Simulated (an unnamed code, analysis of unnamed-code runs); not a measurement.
# N_i (6-fold void) in AlN (P6_3mc), charge −3

Wanted: the geometry of N_i (6-fold void) at charge −3 in AlN (P6_3mc), and the states that it brings. We take a cell of 72 host atoms with 1 N put in.

Main program and level: unnamed code; plane-wave PAW DFT, PBE; relaxation and single points of a defect supercell at fixed charge in a uniform background.

Most raw output is cut from this account.

## (1) The structure

The cell holds 73 atoms: 36 Al and 37 N. Its edges and angles: a = 9.389 Å, b = 9.389 Å, c = 10.035 Å, α = 90.0°, β = 90.0°, γ = 120.0°. It derives from AlN (space group P6_3mc). Nearest the centre at fractional (0.667, 0.667, 0.345): N73 at 0.00 Å, N67 at 2.04 Å, Al65 at 2.04 Å, Al41 at 2.04 Å, N43 at 2.04 Å, Al33 at 2.04 Å, N35 at 2.04 Å, N68 at 2.38 Å. The cell carries charge −3.

Screening for the image-charge correction: ε∞ = (4.49, 4.49, 4.72), ε0 = (8.15, 8.15, 9.65), computed on the host (DFPT, PBEsol, on the r2SCAN cell), and a cell off the functional's own equilibrium shifts the ionic part.

The cell's shortest repeat is 9.4 Å.

## (2) Geometry, PBE

Each atom starts 0.05 Å or so off its site in a random direction: a symmetric start keeps its symmetry, and would miss off-centre moves and Jahn–Teller distortions. Forces are taken at the zone centre alone. The cell holds 3 electrons more than the neutral one, with a uniform background that keeps it neutral on the whole.

qm3.relax_smeared/input.yaml reads:

```yaml
crystal:
  lattice:
    - [3.12975696, 3.0e-08, 0.0]
    - [-1.5648785, 2.71044902, 0.0]
    - [0.0, 0.0, 5.0174033]
  atoms:
    - { symbol: Al, position: [0.66666667, 0.33333333, 0.49923537] }
    - { symbol: Al, position: [0.33333333, 0.66666667, 0.99923537] }
    - { symbol: "N", position: [0.66666667, 0.33333333, 0.88076463] }
    - { symbol: "N", position: [0.33333333, 0.66666667, 0.38076463] }
  supercell: [3, 3, 2]
  defects:
    - { interstitial: { symbol: "N", position: [0.666667, 0.666667, 0.345] } }
total_charge: -3
basis:
  ecutwfc: 420
  xc_grid: 2
hamiltonian:
  xc: pbe
  pseudopotentials: { kind: paw, paw: { folder: soft_1 } }
kpoints:
  mp_grid: { grid: [1, 1, 1] }
scf:
  occupations: { method: fermi_dirac, width: 0.01 }
  max_iter: 80
output:
  forces: true
  charged_corrections: { epsilon: [4.49, 4.49, 4.72], static_epsilon: [8.15, 8.15, 9.65] }
relax:
  f_tol: 0.01
  max_steps: 80
  random_displacement: { amplitude: 0.05, seed: 335 }
checkpoint:
  write: "../qm3.relax_smeared.run"
  compress: false
  write_wavefunctions: true
  write_every: 100000
```

Run with:

```sh
$ dft run input.yaml --threads 4 --pin off --max-ram 7536MiB --backend cpu --events-out ev --progress --plain --runs-dir out
```

The job ended after 29 s (4 threads of Arm Neoverse V1, shared host; peak memory 0.84 GiB; 1.8 min of CPU time).

The steps of the relaxation:

```tsv
step	energy less that of the first step (eV)	largest force component (eV/Å)
1	0.0000	3.7407
2	-4.6594	4.9232
3	-7.8619	2.7687
4	-8.4157	0.5259
5	-8.4552	0.1289
6	-8.4579	0.0213
7	-8.4581	0.0024
```

The atoms that moved most (Å, from the sites as typed, ahead of the random displacement, the mean shift of all atoms taken out):

```tsv
atom	dx	dy	dz	length
N67	0.235	0.136	0.169	0.320
N35	0.000	-0.272	0.169	0.320
N43	-0.235	0.136	0.169	0.320
Al58	-0.140	0.081	-0.133	0.209
Al66	0.000	-0.161	-0.133	0.209
Al34	0.140	0.081	-0.133	0.209
Al41	0.127	-0.073	0.134	0.198
Al65	-0.127	-0.073	0.134	0.198
```

The largest force component ends at 0.0024 eV/Å, within the tolerance of 0.01 eV/Å. The energy fell by 8.46 eV, counted from the randomly displaced start.

Neighbours of N73 at the end:

```tsv
atom	distance (Å)
Al65	1.928
Al41	1.928
Al33	1.928
Al58	2.074
Al66	2.074
Al34	2.074
N35	2.294
N67	2.294
N43	2.294
```

## (3) Single point

The relaxed structure is kept and the sampling changed to a 2×2×2 shifted mesh. This run also reports how far each state near the gap is spread.

The sampling is now a 2×2×2 shifted mesh.

qm3.point/input.yaml reads:

```yaml
crystal:
  checkpoint: "../qm3.relax_smeared.run"
  host: checkpoint
total_charge: -3
basis:
  ecutwfc: 420
  xc_grid: 2
hamiltonian:
  xc: pbe
  pseudopotentials: { kind: paw, paw: { folder: soft_1 } }
kpoints:
  mp_grid: { grid: [2, 2, 2], shift: [0.5, 0.5, 0.5] }
scf:
  occupations: { method: fermi_dirac, width: 0.01 }
  max_iter: 80
output:
  forces: true
  eigenvalues: true
  charged_corrections:
    epsilon: [4.49, 4.49, 4.72]
    static_epsilon: [8.15, 8.15, 9.65]
    defect_position: [0.666667, 0.666667, 0.345]
  eigenstates: { localisation: true }
  populations: true
  band_densities: [{ bands: [v1, v1] }, { bands: [c1, c1] }]
  write_density: true
  write_potential: true
  volumetric_format: npy
  elf: true
checkpoint:
  read: "../qm3.relax_smeared.run"
  write: "../qm3.point.run"
  compress: false
  write_wavefunctions: false
  write_every: 100000
```

Elapsed: 56 s, on 4 threads; peak memory 3.1 GiB; 3.5 min of CPU time.

Under PBE at a 2×2×2 shifted mesh the largest force component on this structure is 0.18 eV/Å, so it isn't at rest in these settings.

From eigenstates.tsv, first k-point; energies on the run's zero. The participation number counts the atoms that a state is spread over, of 73; bands count from 0.

```tsv
spin	band	energy (eV)	occupation	participation	largest share on	share
both	142	6.957	2.00	18.3	N43	0.12
both	143	7.035	2.00	20.7	N67	0.11
both	144	7.138	2.00	20.5	N67	0.11
both	145	8.552	2.00	6.1	N73	0.35
both	146	8.708	2.00	5.3	N73	0.38
both	147	8.822	2.00	5.7	N73	0.37
both	148	11.919	0.00	25.1	Al26	0.09
both	149	12.187	0.00	59.8	Al29	0.03
both	150	12.217	0.00	58.4	Al14	0.04
both	151	12.357	0.00	62.8	Al14	0.03
both	152	12.534	0.00	63.1	Al5	0.03
```

Under PBE at the first k-point of a 2×2×2 shifted mesh, the highest filled state is spread over 6 of 73 atoms, and the lowest empty one, 3.10 eV above it, is spread over 25 of 73 atoms.

Valence electrons by atom (Löwdin), nearest atoms first, with the excess over far atoms of the same element, which can also hold differences between inequivalent host sites (the log counts sites from 0):

```tsv
atom	distance from the centre (Å)	electrons	excess
N73	0.16	6.062	0.028
Al41	1.85	1.971	0.019
Al65	1.85	1.971	0.019
Al33	1.86	1.971	0.019
Al66	2.17	1.970	0.018
Al34	2.17	1.969	0.018
Al58	2.17	1.970	0.018
N43	2.36	6.048	0.014
```

Smooth density of the highest filled band in the ac plane at fractional y = 0.667, through the centre, with atoms of N within 0.45 Å of it.

Ten steps, logarithmic in the rise over the least value, from '_' (0.00 Å⁻³) to '@' (0.44 Å⁻³), each cell a mean:
```
____________________________________________________
____________________________________________________
____________________________________________________
____________________________________________________
____________________________________________________
____________________________________________________
____________________________________________________
____________________________________________________
____________________________________________________
____________________________________________________
____________________________________________________
____________________........______________..::....__
____________________....::::....____......::--::..__
______________________......::======++++::::::::..__
________________________..::==##%%%%@@%%++......____
__________________________::++##@@@@@@%%++::________
__________________________..==****++++++==::________
____________________________..----....::::__________
________________________....______________....______
________________________......____________..________
____________________________________________________
____________________________________________________
____________________________________________________
____________________________________________________
```
Columns run along a (9.4 Å), rows up along c (10.0 Å). Atoms in or near the plane, at fractional coordinates: N at (0.67, 0.36).

Smooth density of the lowest empty band in the ac plane at fractional y = 0.667, through the centre, with atoms of N within 0.45 Å of it.

Ten steps, logarithmic in the rise over the least value, from '0' (0.01 × 1e-2 Å⁻³) to '9' (1.82 × 1e-2 Å⁻³), each cell a mean:
```
43212213443223456665433334
44212213443222234443122234
55422234555311012221011345
76654456666531011221002466
77655566777642112211013577
76543456776531112211012567
65422235565432112221122356
43112113443333223332233234
32100012333233344444333333
33210122333333455555433333
33322223333223455555432233
33322223332212244444311123
33455543322111011221011122
45688875433211002210001123
56899987654321024542002344
67899998765432013442023456
77889987765542102321024556
66766666655431000100023455
54445444443221100000122334
32235422331112112221122123
32112112221112234443322123
44321123333234556665543334
44432233444345667766654444
54321123444334667766544444
```
Columns run along a (9.4 Å), rows up along c (10.0 Å). Atoms in or near the plane, at fractional coordinates: N at (0.67, 0.36).

Valence density in the ac plane at fractional y = 0.667, through the centre, with atoms of N within 0.45 Å of it. It is the smooth field of the valence electrons, not physical close to the nuclei.

Values in e/Å³, 13 rows by 16 columns, each cell a mean:
```
0.1 0.2 0.6 0.5 0.2 0.1 0.2 0.5 0.6 0.3 0.1 0.1 0.3 0.6 0.4 0.1
0.1 0.1 0.3 0.3 0.1 0.1 0.1 0.3 0.3 0.1 0.1 0.1 0.2 0.3 0.2 0.1
0.1 0.1 0.2 0.2 0.1 0.1 0.1 0.2 0.2 0.1 0.1 0.1 0.1 0.2 0.2 0.1
0.1 0.2 0.6 0.5 0.2 0.1 0.2 0.5 0.5 0.2 0.1 0.1 0.3 0.6 0.3 0.1
0.1 0.2 0.4 0.3 0.1 0.1 0.1 0.3 0.4 0.2 0.1 0.1 0.3 0.4 0.2 0.1
0.0 0.1 0.2 0.2 0.1 0.0 0.1 0.2 0.2 0.1 0.1 0.1 0.1 0.2 0.1 0.1
0.1 0.2 0.5 0.4 0.1 0.1 0.2 0.4 0.4 0.2 0.3 0.2 0.2 0.4 0.3 0.1
0.1 0.2 0.5 0.4 0.1 0.1 0.1 0.3 0.3 0.6 1.9 1.5 0.4 0.3 0.3 0.1
0.0 0.1 0.2 0.2 0.1 0.0 0.1 0.1 0.2 0.9 2.8 2.3 0.5 0.2 0.1 0.1
0.1 0.2 0.4 0.3 0.1 0.1 0.1 0.3 0.3 0.3 0.5 0.4 0.3 0.3 0.2 0.1
0.1 0.2 0.6 0.4 0.1 0.1 0.2 0.4 0.5 0.2 0.1 0.1 0.3 0.5 0.3 0.1
0.1 0.1 0.2 0.2 0.1 0.0 0.1 0.2 0.2 0.1 0.0 0.1 0.1 0.2 0.2 0.1
0.1 0.2 0.3 0.3 0.1 0.1 0.1 0.2 0.2 0.1 0.1 0.1 0.2 0.3 0.2 0.1
```
Columns run along a (9.4 Å), rows up along c (10.0 Å). Atoms in or near the plane, at fractional coordinates: N at (0.67, 0.36).

## (4) A variation

The first relaxation is repeated from undisplaced atoms, with a change in its input.

qm3.try0/input.yaml reads:

```yaml
crystal:
  lattice:
    - [3.12975696, 3.0e-08, 0.0]
    - [-1.5648785, 2.71044902, 0.0]
    - [0.0, 0.0, 5.0174033]
  atoms:
    - { symbol: Al, position: [0.66666667, 0.33333333, 0.49923537] }
    - { symbol: Al, position: [0.33333333, 0.66666667, 0.99923537] }
    - { symbol: "N", position: [0.66666667, 0.33333333, 0.88076463] }
    - { symbol: "N", position: [0.33333333, 0.66666667, 0.38076463] }
  supercell: [3, 3, 2]
  defects:
    - { interstitial: { symbol: "N", position: [0.666667, 0.666667, 0.345] } }
total_charge: -3
basis:
  ecutwfc: 420
  xc_grid: 2
hamiltonian:
  xc: pbe
  pseudopotentials: { kind: paw, paw: { folder: soft_1 } }
kpoints:
  mp_grid: { grid: [1, 1, 1] }
scf:
  occupations: { method: fermi_dirac, width: 0.01 }
  max_iter: 80
output:
  forces: true
  charged_corrections:
    epsilon: [4.49, 4.49, 4.72]
    static_epsilon: [8.15, 8.15, 9.65]
    defect_position: [0.666667, 0.666667, 0.345]
relax:
  f_tol: 0.01
  max_steps: 40
  escape_saddle: false
```

Wall time 33 s (4 threads); peak memory 0.83 GiB.

The change under test: symmetric start. Keys that steer the run, such as step limits, occupations and the start, can differ too, as the input shows.

The steps of the relaxation:

```tsv
step	energy less that of the first step (eV)	largest force component (eV/Å)
1	0.0000	4.5871
2	-4.0175	4.0557
3	-6.3686	2.8092
4	-6.7494	0.3930
5	-6.5856	0.7526
6	-6.8028	0.2078
7	-6.8100	0.0296
8	-6.8103	0.0028
```

Relaxation step 5 was tried and not accepted.

Forces are held to the 6 operations that the run works with; a distortion that breaks them can't arise in this run.

The atoms that moved most (Å):

```tsv
atom	dx	dy	dz	length
N67	0.235	0.136	0.169	0.320
N43	-0.235	0.136	0.169	0.320
N35	0.000	-0.272	0.169	0.320
Al34	0.140	0.081	-0.133	0.209
Al58	-0.140	0.081	-0.133	0.209
Al66	0.000	-0.161	-0.133	0.209
Al33	0.000	0.146	0.134	0.198
Al41	0.127	-0.073	0.134	0.198
```

With the change (symmetric start) the relaxation ends 0.000 eV below the first, level with it.

From the caveats of place-levels on the PBE run of this state at a 2×2×2 shifted mesh, each cut to its opening words:

- charge −3: it parts from the run that its charge is read beside by 3 carriers, of which the mean alone is read, by the spins about the atoms: that is narrow, but one of [...]
- charge −3: its displacements don't fall off away from the defect: farther atoms stand 0.049 Å off the host's places

The relaxation ends 93 meV an atom lower, with a largest force component of 0.0028 eV/Å.

## (5) Summary of results

```
charge                                                                 : −3
total moment                                                           : none, the run has no spin polarisation
energy gained in the first finished relaxation of this state as set up : 8.46 eV, from the start as set up
largest displacement from the places given at the start                : 0.32 Å
neighbours of N73                                                      : Al 1.93, Al 1.93, Al 1.93, Al 2.07, Al 2.07, Al 2.07 Å
correction by place-levels, image charge and alignment (PBE)           : 1.88 eV
highest filled state at the first k-point                              : spread over 6 of 73 atoms
lowest empty state at the first k-point                                : 3.10 eV above it, spread over 25 of 73 atoms
```

**Reading.** At charge −3 the cell relaxes by 8.46 eV from its start (a figure that depends in part on that start) in its first finished relaxation; after the last one (PBE) atoms stand up to 0.32 Å from the places given at the start; at the first k-point the highest filled state is spread over 6 of 73 atoms and the lowest empty one lies 3.10 eV above it. place-levels (PBE) holds charge −3 at 0 μB (lowest) and 2 μB (2.29 eV over the lowest), and puts (−2/−3) at 3.26 eV above the valence top, with a gap of 4.02 eV. The energy fell by 8.458 eV from the randomly displaced start; against the sites as typed, N67 ends farthest off, by 0.32 Å, once the mean shift is taken out. Against a neutral run at the same places, place-levels reads the difference in charge as narrow (1.28 Å where it is widest against the cell, wide from 1.41 Å); the carrier so read can be that of either run. With the change (symmetric start) the relaxation ends 0.000 eV below the first, level with it. Keep in mind: PBE makes the gap too small and tends to spread out bound carriers; force components of up to 0.18 eV/Å remain in a run at the final settings.

[Logs are printed without paths, hosts, clocks, repeated set-up lines and the standing remarks that a program may print on its own settings, such as how far it seeks lower states.]

[Hosts, paths, dates, database ids (printed as entryN), source tags and the programs' standing remarks are cut or masked in the printed files.]

[A defect's name tells the site on which it was built; relaxed atoms can leave that site.]

[For some hosts the program warned that the k-mesh of the response run may be too coarse for force constants and the static dielectric constant; such warnings are not shown here.]
